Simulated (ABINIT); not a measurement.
# RbCdF3 (Pm-3m): G0W0 with ABINIT, start to end

Aim: the G0W0 gap of RbCdF3 (Pm-3m) on LDA, step by step.

Main program and level: ABINIT 10.8.3; LDA and many-body steps on it, plane waves.

## 1. Starting point

The structure is cubic, space group Pm-3m (No. 221). The conventional cell has a = 4.425 Å, b = 4.425 Å, c = 4.425 Å, α = 90.00°, β = 90.00°, γ = 90.00°. Nearest to Rb lie 12 F at 3.13 Å. Cd has 6 F at 2.21 Å nearest. Nearest to F lie 2 Cd at 2.21 Å and 4 Rb at 3.13 Å. Farther neighbours and most contacts between anions are not listed.

The cell and positions are those that the Materials Project relaxed with its own functionals (PBE, PBE+U or r2SCAN), kept fixed.

## 2. Ground state

This step: ABINIT 10.8.3; DFT, LDA, plane waves, norm-conserving pseudopotentials.

The ground-state density comes first.

run.abi

```
acell 3*1.0 Angstrom
rprim 
  4.424980730000 0.000000000000 0.000000000000
  0.000000000000 4.424980730000 0.000000000000
  0.000000000000 0.000000000000 4.424980730000
ntypat 3
znucl 37 48 9
natom 5
typat 1 2 3 3 3
xred 
  0.000000000000 0.000000000000 0.000000000000
  0.500000000000 0.500000000000 0.500000000000
  0.000000000000 0.500000000000 0.500000000000
  0.500000000000 0.000000000000 0.500000000000
  0.500000000000 0.500000000000 0.000000000000
pp_dirpath "pseudos"
pseudos "Rb.upf, Cd.upf, F.upf"
ecut 47
ngkpt 6 6 6
nshiftk 1
shiftk 0 0 0
kptopt 1
chksymbreak 0
nband 31
occopt 1
tolvrs 1e-10
nstep 60
prtwf 0
optforces 0
optstress 0
indata_prefix "in"
outdata_prefix "out"
tmpdata_prefix "tmp"
```

Started as:

```console
> OMP_NUM_THREADS=1 mpirun -n 8 abinit run.abi > log
```

Numbers of over 12 decimals in the logs are rounded to 6 here.

Log:

```text
.Version 10.8.3 of ABINIT. v10.8.2 released Aug 2026.

 Symmetries : space group Pm -3 m (#221); Bravais cP (primitive cubic)
================================================================================
 Values of the parameters that define the memory need of the present run
     intxc =       0    ionmov =       0      iscf =       7    lmnmax =       6
     lnmax =       6     mgfft =      54  mpssoang =       3    mqgrid =    3001
     natom =       5  nloc_mem =       1    nspden =       1   nspinor =       1
    nsppol =       1      nsym =      48    n1xccc =    2501    ntypat =       3
    occopt =       1   xclevel =       1
-    mband =          31        mffmem =           1         mkmem =           3
       mpw =        9030          nfft =      157464          nkpt =          20
================================================================================
  Rough estimation (10% accuracy) of disk space for files :
================================================================================

--------------------------------------------------------------------------------
------------- Echo of variables that govern the present computation ------------
--------------------------------------------------------------------------------
 -outvars: echo values of preprocessed input variables --------
            acell      1.8897261259E+00  1.8897261259E+00  1.8897261259E+00 Bohr

      chksymbreak           0
             ecut      4.70000000E+01 Hartree
-          fftalg         312

              ixc       -1012
              kpt      0.00000000E+00  0.00000000E+00  0.00000000E+00
                       1.66666667E-01  0.00000000E+00  0.00000000E+00
                       3.33333333E-01  0.00000000E+00  0.00000000E+00
                       5.00000000E-01  0.00000000E+00  0.00000000E+00
                       1.66666667E-01  1.66666667E-01  0.00000000E+00
                       3.33333333E-01  1.66666667E-01  0.00000000E+00
                       5.00000000E-01  1.66666667E-01  0.00000000E+00
                       3.33333333E-01  3.33333333E-01  0.00000000E+00
                       5.00000000E-01  3.33333333E-01  0.00000000E+00
   [... 9 further rows ...]
                       5.00000000E-01  5.00000000E-01  3.33333333E-01
                       5.00000000E-01  5.00000000E-01  5.00000000E-01
         kptrlatt        6    0    0      0    6    0      0    0    6
          kptrlen      5.01720102E+01
P           mkmem           3
            natom           5
            nband          31
            ngfft          54      54      54
             nkpt          20
            nstep          60
             nsym          48
           ntypat           3
              occ      2.000000  2.000000  2.000000  2.000000  2.000000  2.000000
                       2.000000  2.000000  2.000000  2.000000  2.000000  2.000000
                       2.000000  2.000000  2.000000  2.000000  2.000000  2.000000
                       2.000000  2.000000  2.000000  2.000000  2.000000  2.000000
                       2.000000  0.000000  0.000000  0.000000  0.000000  0.000000
                       0.000000
        optforces           0
        optstress           0
            prtwf           0
            rprim      4.4249807300E+00  0.0000000000E+00  0.0000000000E+00
[...]
spgroup         221

           tolvrs      1.00000000E-10

             xred      0.0000000000E+00  0.0000000000E+00  0.0000000000E+00
[...]
znucl       37.00000   48.00000    9.00000

================================================================================

 chkinp: Checking input parameters for consistency.

================================================================================
== DATASET  1 ==================================================================
-   mpi_nproc: 8, omp_nthreads: 1 (-1 if OMP is not activated)

--- !DatasetInfo
iteration_state: {dtset: 1, }
dimensions: {natom: 5, nkpt: 20, mband: 31, nsppol: 1, nspinor: 1, nspden: 1, mpw: 9030, }
cutoff_energies: {ecut:  47.0, pawecutdg:  -1.0, }
electrons: {nelect:   5.00000000E+01, charge:   0.00000000E+00, occopt:   1.00000000E+00, tsmear:   1.00000000E-02, }

 Real(R)+Recip(G) space primitive vectors, cartesian coordinates (Bohr,Bohr^-1):
 R(1)=  8.3620017  0.0000000  0.0000000  G(1)=  0.1195886  0.0000000  0.0000000
 R(2)=  0.0000000  8.3620017  0.0000000  G(2)=  0.0000000  0.1195886  0.0000000
 R(3)=  0.0000000  0.0000000  8.3620017  G(3)=  0.0000000  0.0000000  0.1195886
 Unit cell volume ucvol=  5.8469685E+02 bohr^3
 Angles (23,13,12)=  9.00000000E+01  9.00000000E+01  9.00000000E+01 degrees

 getcut: wavevector=  0.0000  0.0000  0.0000  ngfft=  54  54  54
         ecut(hartree)=     47.000   => boxcut(ratio)=   2.09252

--- Pseudopotential description ------------------------------------------------
- Rb Generated using ONCVPSP code by D. R. Hamann
- 37.00000   9.00000  180309                  znucl, zion, pspdat
12 -1012 2 -1 2226                            pspcod,pspxc,lmax,lloc,mmax
     nproj     2     2     2
  pspatm : epsatm=   34.43095479
         --- l  ekb(1:nproj) -->
[...]
pspatm: atomic psp has been read  and splines computed

- Cd Generated using ONCVPSP code by D. R. Hamann
- 48.00000  20.00000  180309                  znucl, zion, pspdat
12 -1012 2 -1 1336                            pspcod,pspxc,lmax,lloc,mmax
     nproj     2     2     2
  pspatm : epsatm=   23.37058476
         --- l  ekb(1:nproj) -->
[...]
pspatm: atomic psp has been read  and splines computed

- F Generated using ONCVPSP code by D. R. Hamann
-  9.00000   7.00000  201202                  znucl, zion, pspdat
12 -1012 2 -1 824                             pspcod,pspxc,lmax,lloc,mmax
     nproj     2     2     1
  pspatm : epsatm=    4.94580260
         --- l  ekb(1:nproj) -->
[...]
2   -2.364936
 pspatm: atomic psp has been read  and splines computed

   3.63194737E+03                                ecore*ucvol(ha*bohr**3)
--------------------------------------------------------------------------------

_setup2: Arith. and geom. avg. npw (full set) are    8997.551    8997.537

================================================================================

--- !BeginCycle
iteration_state: {dtset: 1, }
solver: {iscf: 7, nstep: 60, nline: 4, wfoptalg: 0, }
tolerances: {tolvrs: 1.00E-10, }

     iter   Etot(hartree)      deltaE(h)  residm     vres2
 ETOT  1  -268.65174558425    -2.687E+02 3.403E+00 2.438E+04
 ETOT  2  -273.45492313599    -4.803E+00 1.243E+00 2.066E+04
 ETOT  3  -275.93770852563    -2.483E+00 9.708E-02 4.526E+03
 ETOT  4  -276.12306854439    -1.854E-01 4.918E-02 2.128E+03
 ETOT  5  -276.17830598131    -5.524E-02 6.923E-03 1.618E+03
 ETOT  6  -276.23592865660    -5.762E-02 4.954E-02 9.034E+02
 ETOT  7  -276.30954771910    -7.362E-02 4.018E-02 3.736E+01
 ETOT  8  -276.31301193955    -3.464E-03 3.121E-02 4.590E-02
 ETOT  9  -276.31302750932    -1.557E-05 1.739E-01 6.413E-03
 ETOT 10  -276.31302798535    -4.760E-07 1.329E-02 5.485E-04
 ETOT 11  -276.31302809381    -1.085E-07 1.734E-02 4.155E-05
 ETOT 12  -276.31302810046    -6.646E-09 3.688E-03 2.949E-06
 ETOT 13  -276.31302810089    -4.305E-10 6.549E-03 1.091E-07
 ETOT 14  -276.31302810088     1.330E-11 2.766E-03 2.860E-09
 ETOT 15  -276.31302810087     1.097E-11 5.276E-03 3.750E-10
 ETOT 16  -276.31302810089    -2.643E-11 2.291E-03 5.245E-12

 At SCF step   16       vres2   =  5.24E-12 < tolvrs=  1.00E-10 =>converged.

--- !ResultsGS
iteration_state: {dtset: 1, }
comment   : Summary of ground state results
lattice_vectors:
- [  8.3620017,   0.0000000,   0.0000000, ]
- [  0.0000000,   8.3620017,   0.0000000, ]
- [  0.0000000,   0.0000000,   8.3620017, ]
lattice_lengths: [   8.36200,    8.36200,    8.36200, ]
lattice_angles: [ 90.000,  90.000,  90.000, ] # degrees, (23, 13, 12)
lattice_volume:   5.8469685E+02
convergence: {deltae: -2.643E-11, res2:  5.245E-12, residm:  2.291E-03, diffor:  0.000E+00, }
etotal    :  -2.76313028E+02
entropy   :   0.00000000E+00
fermie    :   2.32120446E-02
cartesian_stress_tensor: null
pressure_GPa: null
xred      :
- [  0.0000E+00,   0.0000E+00,   0.0000E+00, Rb]
- [  5.0000E-01,   5.0000E-01,   5.0000E-01, Cd]
- [  0.0000E+00,   5.0000E-01,   5.0000E-01,  F]
- [  5.0000E-01,   0.0000E+00,   5.0000E-01,  F]
- [  5.0000E-01,   5.0000E-01,   0.0000E+00,  F]
cartesian_forces: null
force_length_stats: {min: null, max: null, mean: null, }

 Integrated electronic density in atomic spheres:
 ------------------------------------------------
 Atom  Sphere_radius  Integrated_density
[...]
================================================================================

 ----iterations are completed or convergence reached----

 Mean square residual over all n,k,spin=   75.047E-07; max=  22.906E-04
 reduced coordinates (array xred) for    5 atoms
       0.000000000000      0.000000000000      0.000000000000
       0.500000000000      0.500000000000      0.500000000000
       0.000000000000      0.500000000000      0.500000000000
       0.500000000000      0.000000000000      0.500000000000
       0.500000000000      0.500000000000      0.000000000000
 rms dE/dt=  0.0000E+00; max dE/dt=  0.0000E+00; dE/dt below (all hartree)
    1       0.000000000000      0.000000000000      0.000000000000
    2       0.000000000000      0.000000000000      0.000000000000
    3       0.000000000000      0.000000000000      0.000000000000
    4       0.000000000000      0.000000000000      0.000000000000
    5       0.000000000000      0.000000000000      0.000000000000

 cartesian coordinates (angstrom) at end:
    1      0.000000     0.000000     0.000000
    2      2.212490     2.212490     2.212490
    3      0.000000     2.212490     2.212490
    4      2.212490     0.000000     2.212490
    5      2.212490     2.212490     0.000000
 length scales=  1.889726125908  1.889726125908  1.889726125908 bohr
              =  1.000000000000  1.000000000000  1.000000000000 angstroms
 prteigrs : about to open file out_EIG
 Fermi (or HOMO) energy (hartree) =   0.02321   Average Vxc (hartree)=  -0.36920
 Eigenvalues (hartree) for nkpt=  20  k points:
 kpt#   1, nband= 31, wtk=  0.00463, kpt=  0.0000  0.0000  0.0000 (reduced coord)
  -3.60530   -2.17909   -2.17909   -2.17909   -0.84611   -0.72335   -0.71303   -0.71303
  -0.26149   -0.26149   -0.26149   -0.15999   -0.15999   -0.15999   -0.14431   -0.14431
  -0.09582   -0.09582   -0.09582   -0.03803   -0.03803   -0.03803   -0.03340   -0.03340
  -0.03340    0.13050    0.31601    0.31601    0.34317    0.41511    0.41511
 prteigrs : prtvol=0 or 1, do not print more k-points.

--- !EnergyTerms
iteration_state     : {dtset: 1, }
comment             : Components of total free energy in Hartree
kinetic             :  1.17230110286299E+02
hartree             :  9.74884927061781E+01
xc                  : -4.73265013527165E+01
Ewald energy        : -1.52030426761773E+02
psp_core            :  6.21167597218820E+00
local_psp           : -2.92332961160332E+02
non_local_psp       : -5.55341779073558E+00
total_energy        : -2.76313028100892E+02
total_energy_eV     : -7.51886053244997E+03
band_energy         : -3.04102795447565E+01

== END DATASET(S) ==============================================================
================================================================================

 -outvars: echo values of variables after computation  --------
           etotal     -2.7631302810E+02
            nband          31
             nkpt          20
          spgroup         221
 [... the other variables as echoed above ...]

 Calculation completed.
```

Wall time 60 s (8 MPI ranks of Arm Neoverse V1, shared host); peak memory 0.81 GiB.

This step gave:

```yaml
total_energy: -7518.8605 eV
gap: 2.920 eV
k_of_the_valence_top: 0.5, 0.5, 0.5
k_of_the_conduction_bottom: 0, 0, 0
least_direct_gap: 4.460 eV
```

The gap is indirect, with the least direct gap 1.54 eV higher.

(Part 1 of 3 ends here.)

[Paths, hosts, dates, memory and timing lines, banners, echoed tables and standing remarks are left out of the program output.]

[Logs are printed without paths, hosts, clocks, repeated set-up lines and the standing remarks that a program may print on its own settings, such as how far it seeks lower states.]

[Runs of the session that timed out or met a known fault of the program may be left out.]

[Hosts, paths, dates, database ids (printed as entryN), source tags and the programs' standing remarks are cut or masked in the printed files.]

[G0W0 gaps are taken among the corrected bands and points alone; a level outside them can change the order at an edge.]

[Where the unnamed code stands beside ABINIT at settings called matched, ABINIT's density can come from a denser mesh and the files from another edition; pairs whose starting gaps differed by over 0.03 eV were left out, so agreement reads better than it is.]
